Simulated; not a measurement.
# V_Ga-H1 (0) in a 64-atom cell of GaP (F-43m)

Aim: the structure, spin and electronic states of V_Ga-H1 in GaP (F-43m) with charge 0. The model is a cell of 64 host atoms with 1 Ga taken out and 1 H put in.

Main program and level: unnamed code; plane-wave PAW DFT, PBE; relaxation and single points of a defect supercell.

## (1) The starting structure

The cell holds 64 atoms: 31 Ga, 32 P and 1 H. Cell: a = 11.012 Å, b = 11.012 Å, c = 11.012 Å, α = 90.0°, β = 90.0°, γ = 90.0°. It derives from GaP (space group F-43m). Nearest the centre at fractional (0.500, 0.500, 0.500): H64 at 0.94 Å, P31 at 2.38 Å, P46 at 2.38 Å, P53 at 2.38 Å, P8 at 2.38 Å, Ga34 at 3.89 Å, Ga12 at 3.89 Å, Ga19 at 3.89 Å.

Screening for the image-charge correction: ε∞ = 10.63, ε0 = 12.86, from a response run on this crystal (DFPT, PBE) at that run's own cell.

The cell's shortest repeat is 11.0 Å.

The total moment is held at 2 μB.

## (2) Relaxing the atoms, PBE

Random displacements of about 0.05 Å break the site symmetry at the start, so that the relaxation can reach a distorted minimum if there is one. Forces are taken at the zone centre alone. The moment is locked at 2 μB to get this spin state; other moments, where tried, are runs of their own.

q0_M2.relax_smeared/input.yaml reads:

```yaml
crystal:
  lattice:
    - [11.01196805, 0.0, 0.0]
    - [0.0, 0.0, -11.01196805]
    - [0.0, 11.01196805, 0.0]
  atoms:
    - { symbol: Ga, position: [0.0, 0.0, 0.0] }
    - { symbol: Ga, position: [0.0, 0.25, 0.25] }
    - { symbol: Ga, position: [0.25, 0.0, 0.25] }
    - { symbol: Ga, position: [0.25, 0.25, 0.0] }
    - { symbol: P, position: [0.125, 0.125, 0.375] }
    - { symbol: P, position: [0.125, 0.375, 0.125] }
    - { symbol: P, position: [0.375, 0.125, 0.125] }
    - { symbol: P, position: [0.375, 0.375, 0.375] }
    - { symbol: Ga, position: [0.0, 0.0, 0.5] }
    - { symbol: Ga, position: [0.0, 0.25, 0.75] }
    - { symbol: Ga, position: [0.25, 0.0, 0.75] }
    - { symbol: Ga, position: [0.25, 0.25, 0.5] }
    - { symbol: P, position: [0.125, 0.125, 0.875] }
    - { symbol: P, position: [0.125, 0.375, 0.625] }
    - { symbol: P, position: [0.375, 0.125, 0.625] }
    - { symbol: P, position: [0.375, 0.375, 0.875] }
    - { symbol: Ga, position: [0.0, 0.5, 0.0] }
    - { symbol: Ga, position: [0.0, 0.75, 0.25] }
    - { symbol: Ga, position: [0.25, 0.5, 0.25] }
    - { symbol: Ga, position: [0.25, 0.75, 0.0] }
    - { symbol: P, position: [0.125, 0.625, 0.375] }
    - { symbol: P, position: [0.125, 0.875, 0.125] }
    - { symbol: P, position: [0.375, 0.625, 0.125] }
    - { symbol: P, position: [0.375, 0.875, 0.375] }
    - { symbol: Ga, position: [0.0, 0.5, 0.5] }
    - { symbol: Ga, position: [0.0, 0.75, 0.75] }
    - { symbol: Ga, position: [0.25, 0.5, 0.75] }
    - { symbol: Ga, position: [0.25, 0.75, 0.5] }
    - { symbol: P, position: [0.125, 0.625, 0.875] }
    - { symbol: P, position: [0.125, 0.875, 0.625] }
    - { symbol: P, position: [0.375, 0.625, 0.625] }
    - { symbol: P, position: [0.375, 0.875, 0.875] }
    - { symbol: Ga, position: [0.5, 0.0, 0.0] }
    - { symbol: Ga, position: [0.5, 0.25, 0.25] }
    - { symbol: Ga, position: [0.75, 0.0, 0.25] }
    - { symbol: Ga, position: [0.75, 0.25, 0.0] }
    - { symbol: P, position: [0.625, 0.125, 0.375] }
    - { symbol: P, position: [0.625, 0.375, 0.125] }
    - { symbol: P, position: [0.875, 0.125, 0.125] }
    - { symbol: P, position: [0.875, 0.375, 0.375] }
    - { symbol: Ga, position: [0.5, 0.0, 0.5] }
    - { symbol: Ga, position: [0.5, 0.25, 0.75] }
    - { symbol: Ga, position: [0.75, 0.0, 0.75] }
    - { symbol: Ga, position: [0.75, 0.25, 0.5] }
    - { symbol: P, position: [0.625, 0.125, 0.875] }
    - { symbol: P, position: [0.625, 0.375, 0.625] }
    - { symbol: P, position: [0.875, 0.125, 0.625] }
    - { symbol: P, position: [0.875, 0.375, 0.875] }
    - { symbol: Ga, position: [0.5, 0.5, 0.0] }
    - { symbol: Ga, position: [0.5, 0.75, 0.25] }
    - { symbol: Ga, position: [0.75, 0.5, 0.25] }
    - { symbol: Ga, position: [0.75, 0.75, 0.0] }
    - { symbol: P, position: [0.625, 0.625, 0.375] }
    - { symbol: P, position: [0.625, 0.875, 0.125] }
    - { symbol: P, position: [0.875, 0.625, 0.125] }
    - { symbol: P, position: [0.875, 0.875, 0.375] }
    - { symbol: Ga, position: [0.5, 0.75, 0.75] }
    - { symbol: Ga, position: [0.75, 0.5, 0.75] }
    - { symbol: Ga, position: [0.75, 0.75, 0.5] }
    - { symbol: P, position: [0.625, 0.625, 0.875] }
    - { symbol: P, position: [0.625, 0.875, 0.625] }
    - { symbol: P, position: [0.875, 0.625, 0.625] }
    - { symbol: P, position: [0.875, 0.875, 0.875] }
    - { symbol: H, position: [0.450904, 0.450904, 0.450904] }
  host:
    repeats: [2, 2, 2]
    atoms:
      - { symbol: Ga, position: [0.0, 0.0, 0.0] }
      - { symbol: Ga, position: [0.0, 0.5, 0.5] }
      # ... 6 more atoms of the perfect host
basis:
  ecutwfc: 420
  xc_grid: 2
hamiltonian:
  xc: pbe
kpoints:
  mp_grid: { grid: [1, 1, 1] }
magnetization:
  spin_polarized: true
  initial_magnetization: 2
  spin_locking: { lock_magnetization: hard }
scf:
  occupations: { method: fermi_dirac, width: 0.01 }
  max_iter: 80
output:
  forces: true
  charged_corrections:
    epsilon: 10.63
    static_epsilon: 12.86
    defect_position: [0.5, 0.5, 0.5]
relax:
  f_tol: 0.01
  max_steps: 80
  random_displacement: { amplitude: 0.05, seed: 4445 }
checkpoint:
  write: "../q0_M2.relax_smeared.run"
  compress: false
  write_wavefunctions: true
  write_every: 100000
```

Run with:

```
> dft run input.yaml --threads 4 --pin off --max-ram 7536MiB --backend cpu --events-out ev --progress --plain --runs-dir out
```

Numbers of over 12 decimals in the logs are rounded to 6 here.

Log:

```text
[... repeated set-up lines and file paths are left out, and long positions are rounded to six places ...]
Engine: dft, aarch64-unknown-linux-gnu
Pseudopotentials: kind: paw
Pseudopotential: Ga, paw, valence charge 13, recommended cutoff 420 eV (normal), Ga.paw
Pseudopotential: P, paw, valence charge 5, recommended cutoff 420 eV (normal), P.paw
Pseudopotential: H, paw, valence charge 1, recommended cutoff 420 eV (normal), H.paw
Functional definition: PBE
  parameter kappa = 0.804
  parameter beta = 0.066725
  exchange = pbe_x(kappa = kappa, mu = beta*pi^2/3)
  correlation = pbe_c(beta = beta)
Crystal: 64 atoms, lattice volume = 1335.349 Å³
Basis set: ecut = 420 eV, 26001 PW (Γ), exchange–correlation on 150×150×150 points (8 copies of the dense FFT grid, shifted against one another)
Bands: 347, of which v1, the nominal top of the filled ones, is band 282 counted from 1 (281 counted from 0)
Symmetry: 1 space group operations
k-points: 1
Non-local potential: Ga, projectors of the file, l = 0: 2, l = 1: 2, l = 2: 3, l = 3: 1
Non-local potential: P, projectors of the file, l = 0: 2, l = 1: 2, l = 2: 2
Non-local potential: H, projectors of the file, l = 0: 2, l = 1: 1
PAW form: soft (Blöchl's): semilocal exchange-correlation on the pseudo side does not see the compensation charge
PAW one-centre angular grid: Ga, 590 points (default); XC on 64 Gauss nodes
PAW one-centre angular grid: P, 110 points (default); XC on 64 Gauss nodes
PAW one-centre angular grid: H, 110 points (default); XC on 64 Gauss nodes
Initial density: superposition of atomic densities (chi_scale 0.1, normalization cell)
Starting moments: Σ|m| = 2 μB on 64 of 64 sites
Initial wavefunctions: pseudopotential atomic-orbital guess
Functional: x = pbe(κ = 0.804, μ = 0.219515), c = pbe(β = 0.066725)
SCF iter   1: F=—  HF=-141498.293156 eV  |F-HF|=—  |Δ(HF+E_count)|=         —  Δρ=2.31e-2 (↑2.31e-2 ↓2.27e-2)  dr2=3.26e1  dr2_m=1.21e-1  M=2.000 μB ∫|m|=2.025 μB  β_m=0.30  ethr=3.10e-3  ⟨swp⟩=7.0  Hψ=2832  notcnv=0  defer=12
preconditioner: auto → Resta (q_TF=auto, 2.363 Å⁻¹)  ε∞=4.3  [insulator: Δε(μ)=0.261 eV  Ē_g=13.250 eV  σ=0.010 eV  W_gap=1.00  n_scr=304 (ndim 8)  ℏωp=24.1 eV  f_vac=0.000  D(μ)=0.00/eV (n_scr^D=0)  ε∞_Penn≈4.3]
spin=Collinear: Resta preconditioning applied to the charge; magnetization (m = ρ↑ − ρ↓) channel mixes plain (no charge-response kernel on spin).
SCF iter   2: F=—  HF=-141493.019199 eV  |F-HF|=—  |Δ(HF+E_count)|=    5.27e0  Δρ=1.68e-2 (↑1.66e-2 ↓1.68e-2)  dr2=1.49e1  dr2_m=7.65e-2  M=2.000 μB ∫|m|=2.050 μB  β_m=0.58  ethr=3.10e-3  ⟨swp⟩=2.0  Hψ=824  notcnv=0  defer=106
SCF iter   3: F=—  HF=-141490.099139 eV  |F-HF|=—  |Δ(HF+E_count)|=    2.92e0  Δρ=4.10e-3 (↑4.10e-3 ↓3.88e-3)  dr2=8.47e-1  dr2_m=2.02e-3  M=2.000 μB ∫|m|=2.135 μB  β_m=0.57  ethr=2.65e-3  ⟨swp⟩=3.0  Hψ=886  notcnv=0  defer=106
SCF iter   4: F=—  HF=-141489.970878 eV  |F-HF|=—  |Δ(HF+E_count)|=   1.28e-1  Δρ=1.56e-3 (↑1.56e-3 ↓1.55e-3)  dr2=1.67e-1  dr2_m=4.70e-4  M=2.000 μB ∫|m|=2.170 μB  β_m=0.69  ethr=1.50e-4  ⟨swp⟩=2.5  Hψ=1390  notcnv=0  defer=106
SCF iter   5: F=—  HF=-141490.036347 eV  |F-HF|=—  |Δ(HF+E_count)|=   6.55e-2  Δρ=4.12e-4 (↑4.05e-4 ↓4.12e-4)  dr2=1.28e-2  dr2_m=3.26e-5  M=2.000 μB ∫|m|=2.186 μB  β_m=0.84  ethr=2.96e-5  ⟨swp⟩=2.0  Hψ=864  notcnv=0  defer=106
SCF iter   6: F=—  HF=-141490.054618 eV  |F-HF|=—  |Δ(HF+E_count)|=   1.83e-2  Δρ=2.00e-4 (↑1.53e-4 ↓2.00e-4)  dr2=4.05e-3  dr2_m=3.10e-5  M=2.000 μB ∫|m|=2.186 μB  β_m=0.77  ethr=2.27e-6  ⟨swp⟩=3.0  Hψ=1198  notcnv=0  defer=106
SCF iter   7: F=—  HF=-141490.055446 eV  |F-HF|=—  |Δ(HF+E_count)|=   8.29e-4  Δρ=7.03e-5 (↑7.03e-5 ↓6.76e-5)  dr2=2.29e-4  dr2_m=3.42e-7  M=2.000 μB ∫|m|=2.187 μB  β_m=0.87  ethr=7.18e-7  ⟨swp⟩=2.5  Hψ=1177  notcnv=0  defer=106
SCF iter   8: F=—  HF=-141490.054976 eV  |F-HF|=—  |Δ(HF+E_count)|=   4.70e-4  Δρ=1.51e-5 (↑1.50e-5 ↓1.51e-5)  dr2=1.71e-5  dr2_m=9.90e-8  M=2.000 μB ∫|m|=2.186 μB  β_m=0.85  ethr=4.05e-8  ⟨swp⟩=3.0  Hψ=1228  notcnv=0  defer=106
SCF iter   9: F=—  HF=-141490.054987 eV  |F-HF|=—  |Δ(HF+E_count)|=   1.13e-5  Δρ=7.18e-6 (↑6.34e-6 ↓7.18e-6)  dr2=3.95e-6  dr2_m=3.14e-8  M=2.000 μB ∫|m|=2.186 μB  β_m=0.74  ethr=4.43e-10  ⟨swp⟩=4.0  Hψ=2394  notcnv=0
SCF iter  10: F=-141490.054988 eV  HF=-141490.054987 eV  |F-HF|=5.36e-7  |Δ(HF+E_count)|=   1.53e-8  Δρ=2.52e-6 (↑2.52e-6 ↓2.49e-6)  dr2=3.22e-7  dr2_m=4.24e-9  M=2.000 μB ∫|m|=2.186 μB  ethr=4.43e-10  ⟨swp⟩=4.0  Hψ=2394  notcnv=0
SCF 1 converged in 10 iterations: F = -141490.054988 eV  dr2 = 3.22e-7
  greatest PAW one-centre occupation: 0.995 electrons in one spin orbital (limit 2), on the Ga atom at site 41 (counted from 0), in its partial waves of l = 2
relax step   1: F+E_penalty+E_count = -141490.05498792 eV  Δ(F+E_penalty+E_count) = +0.000e0 eV  max|allowed force component| = 1.022e0 eV/Å  Δτ_max = 0.0000 Å  (10 SCF iters, dr2 threshold 2.50e-6 eV, accepted)
[... the SCF cycles and remarks between the steps are left out from here to the last step ...]
relax step   2: F+E_penalty+E_count = -141490.97685824 eV  Δ(F+E_penalty+E_count) = -9.219e-1 eV  max|allowed force component| = 3.841e-1 eV/Å  Δτ_max = 0.1949 Å  (6 SCF iters, dr2 threshold 6.53e-5 eV, accepted)
relax step   3: F+E_penalty+E_count = -141491.10588848 eV  Δ(F+E_penalty+E_count) = -1.290e-1 eV  max|allowed force component| = 1.199e-1 eV/Å  Δτ_max = 0.0498 Å  (7 SCF iters, dr2 threshold 9.22e-6 eV, accepted)
relax step   4: F+E_penalty+E_count = -141491.10761163 eV  Δ(F+E_penalty+E_count) = -1.723e-3 eV  max|allowed force component| = 3.932e-2 eV/Å  Δτ_max = 0.0262 Å  (5 SCF iters, dr2 threshold 1.40e-6 eV, accepted)
relax step   5: F+E_penalty+E_count = -141491.10800935 eV  Δ(F+E_penalty+E_count) = -3.977e-4 eV  max|allowed force component| = 3.590e-3 eV/Å  Δτ_max = 0.0100 Å  (6 SCF iters, dr2 threshold 1.51e-7 eV, accepted)
iter 1 solved again at ethr=2.50e-12 eV; its pass at ethr=3.10e-3 eV (dr2=1.41e-8 eV) is discarded
SCF iter   1: F=—  HF=-141491.108009 eV  |F-HF|=—  |Δ(HF+E_count)|=         —  Δρ=5.44e-7 (↑4.59e-7 ↓5.44e-7)  dr2=1.43e-8  dr2_m=3.65e-10  M=2.000 μB ∫|m|=2.178 μB  β_m=0.30  ethr=2.50e-12  ⟨swp⟩=2.5  Hψ=2497  notcnv=0  defer=106
SCF iter   2: F=-141491.108009 eV  HF=-141491.108009 eV  |F-HF|=5.03e-9  |Δ(HF+E_count)|=  6.40e-10  Δρ=3.68e-7 (↑3.17e-7 ↓3.68e-7)  dr2=6.76e-9  dr2_m=1.92e-10  M=2.000 μB ∫|m|=2.178 μB  ethr=2.50e-12  ⟨swp⟩=3.0  Hψ=1553  notcnv=0
SCF 6 converged in 2 iterations: F = -141491.108009 eV  dr2 = 6.76e-9
relax step   6: F+E_penalty+E_count = -141491.10800936 eV  Δ(F+E_penalty+E_count) = -6.286e-9 eV  max|allowed force component| = 3.589e-3 eV/Å  Δτ_max = 0.0000 Å  (2 SCF iters, accepted)
NSCF: frozen V_eff on 1 k-points
the band table was solved once a step of the walk had ended and its energy, with any forces and stress, was formed, with the checks that follow a solve (2836 applications of the Hamiltonian). They found nothing against the state; [...]
SCF converged after 2 iterations
Magnetization: 2.0000 μB (283.0000 up, 281.0000 down)
Absolute magnetization: 2.1819 μB (∫|ρ↑−ρ↓|, with the PAW one-centre terms)
Spin contamination: 0.0056 ħ² per cell (⟨S²⟩ above its minimum at these occupations)
Per-site moments (μB) at R_I (Å): [(0.000771684, 0.981441), (0.000807006, 0.981630), (0.000808691, 0.981600), [... 61 left out ...]
Free energy (F): -141491.108009 eV
Harris-Foulkes:  -141491.108009 eV  (|F-HF|=5.03e-9)
Internal energy: -141491.108009 eV  (E = F + TS)
E sigma→0 (E₀):  -141491.108009 eV
Fermi energy:    6.784123 (↑ 7.388220, ↓ 6.721224) eV
--- Per-component energies (eV) ---
  E_band       = -2063.589915
  E_kinetic    = 5837.619248
  E_local      = -70055.786793  (includes V_loc(G=0)·N_el)
  E_nonlocal   = 14265.990739
  E_hartree    = 32327.031972
  E_xc         = -4106.496082
  E_vxc        = -3738.542242  (∫ρ·V_xc dr)
  E_paw        = -79895.802491  (= ΣΔE_a)
  E_vpaw       = -13026.930467  (= ΣTr[D̂ρ^β])
  E_aug_tail   = -0.003999  (compensation charges beyond the density's cutoff)
  E_ewald      = -39863.660603
  E_smearing   = -0.000000  (= −TS)
  E_closure    = -0.000000  (closes the sum)
  Σ components = -141491.108009   (vs F -141491.108009, Δ=0.00e0)
--- Forces (eV/Å), atoms counted from 1 ---
  atom   1  Ga    -0.00026602    -0.00022241     0.00052582
  atom   2  Ga    -0.00148009    -0.00143836     0.00088321
  [... 5 atoms left out ...]
  atom   8  P     -0.00264087    -0.00155636     0.00132115
  [... 18 atoms left out ...]
  atom  27  Ga     0.00014322     0.00211995    -0.00010622
  atom  28  Ga     0.00029776    -0.00000434    -0.00152637
  [... 2 atoms left out ...]
  atom  31  P     -0.00265525    -0.00172841     0.00255347
  [... 2 atoms left out ...]
  atom  34  Ga    -0.00124115     0.00282356    -0.00306271
  [... 7 atoms left out ...]
  atom  42  Ga    -0.00024911     0.00126041    -0.00029966
  [... 1 atom left out ...]
  atom  44  Ga     0.00132580     0.00076473    -0.00016619
  [... 1 atom left out ...]
  atom  46  P     -0.00145843    -0.00270758     0.00034198
  [... 6 atoms left out ...]
  atom  53  P     -0.00106480    -0.00250268     0.00231411
  [... 10 atoms left out ...]
  atom  64  H     -0.00012553    -0.00009215     0.00064577
  max |Σ_I F_I| component: 9.71e-6 eV/Å
--- Band table (eV) ---
  k-point 0 ↑: bands = ["-8.1239", "-8.1238", "-8.1196", "-8.1087", [... 339 left out ...] "12.1423", "12.1437", "12.1438", "12.1755"]
  k-point 0 ↓: bands = ["-8.1217", "-8.1216", "-8.1168", "-8.1065", [... 339 left out ...] "12.1691", "12.1692", "12.1744", "12.1975"]
--- Relaxed structure (6 steps of the walk, 6 accepted, 0 SCFs on fresh bases) ---
  F+E_penalty+E_count = -141491.10800936 eV   max|allowed force component| = 3.589e-3 eV/Å
  atoms:
    - { symbol: Ga, position: [0.000440, -0.000417, 0.000479] }
    - { symbol: Ga, position: [-0.000302, 0.250035, 0.250982] }
    [... 5 atoms left out ...]
    - { symbol: P, position: [0.365906, 0.365034, 0.365954] }
    [... 18 atoms left out ...]
    - { symbol: Ga, position: [0.254249, 0.502122, 0.748415] }
    - { symbol: Ga, position: [0.254249, 0.747524, 0.503027] }
    [... 2 atoms left out ...]
    - { symbol: P, position: [0.380092, 0.622073, 0.622965] }
    [... 2 atoms left out ...]
    - { symbol: Ga, position: [0.503389, 0.246456, 0.247359] }
    [... 7 atoms left out ...]
    - { symbol: Ga, position: [0.502956, 0.253336, 0.748475] }
    [... 1 atom left out ...]
    - { symbol: Ga, position: [0.748383, 0.253353, 0.503001] }
    [... 1 atom left out ...]
    - { symbol: P, position: [0.622948, 0.379124, 0.623035] }
    [... 6 atoms left out ...]
    - { symbol: P, position: [0.622913, 0.622053, 0.380170] }
    [... 10 atoms left out ...]
    - { symbol: H, position: [0.440212, 0.439377, 0.440238] }
```

It took 2.5 min on 4 threads of Arm Neoverse V1, shared host; peak memory 2.7 GiB.

Step by step:

| step | energy less that of the first step (eV) | largest force component (eV/Å) |
| --- | --- | --- |
| 1 | 0.0000 | 1.0219 |
| 2 | -0.9219 | 0.3841 |
| 3 | -1.0509 | 0.1199 |
| 4 | -1.0526 | 0.0393 |
| 5 | -1.0530 | 0.0036 |
| 6 | -1.0530 | 0.0036 |

The atoms that moved most (Å, from the sites as typed, ahead of the random displacement, the mean shift of all atoms taken out):

```csv
atom,dx,dy,dz,length
H64,-0.121,-0.121,0.121,0.210
P8,-0.103,-0.104,0.104,0.179
P53,-0.026,0.053,0.026,0.065
P31,0.053,-0.026,0.026,0.065
P46,-0.026,-0.026,-0.052,0.063
Ga34,0.034,-0.033,0.033,0.058
Ga19,-0.033,-0.033,-0.034,0.058
Ga12,-0.033,0.034,0.033,0.058
```

The largest force component ends at 0.0036 eV/Å, within the tolerance of 0.01 eV/Å. The energy fell by 1.05 eV, counted from the randomly displaced start.

Neighbours of the ideal centre at the end:

| atom | distance (Å) |
| --- | --- |
| H64 | 1.146 |
| P53 | 2.319 |
| P31 | 2.320 |
| P46 | 2.332 |
| P8 | 2.563 |
| Ga50 | 3.840 |
| Ga28 | 3.841 |
| Ga51 | 3.847 |
| Ga27 | 3.848 |
| Ga44 | 3.855 |
| Ga42 | 3.856 |
| Ga59 | 3.857 |
| Ga57 | 3.857 |
| Ga58 | 3.864 |

Neighbours of the added atoms: H64: P8 1.42, P53 2.92, P31 2.92 Å.

[end of part 1 of 2]

[Logs are printed without paths, hosts, clocks, repeated set-up lines and the standing remarks that a program may print on its own settings, such as how far it seeks lower states.]

[Hosts, paths, dates, database ids (printed as entryN), source tags and the programs' standing remarks are cut or masked in the printed files.]

[A defect's name tells the site on which it was built; relaxed atoms can leave that site.]

[For some hosts the program warned that the k-mesh of the response run may be too coarse for force constants and the static dielectric constant; such warnings are not shown here.]
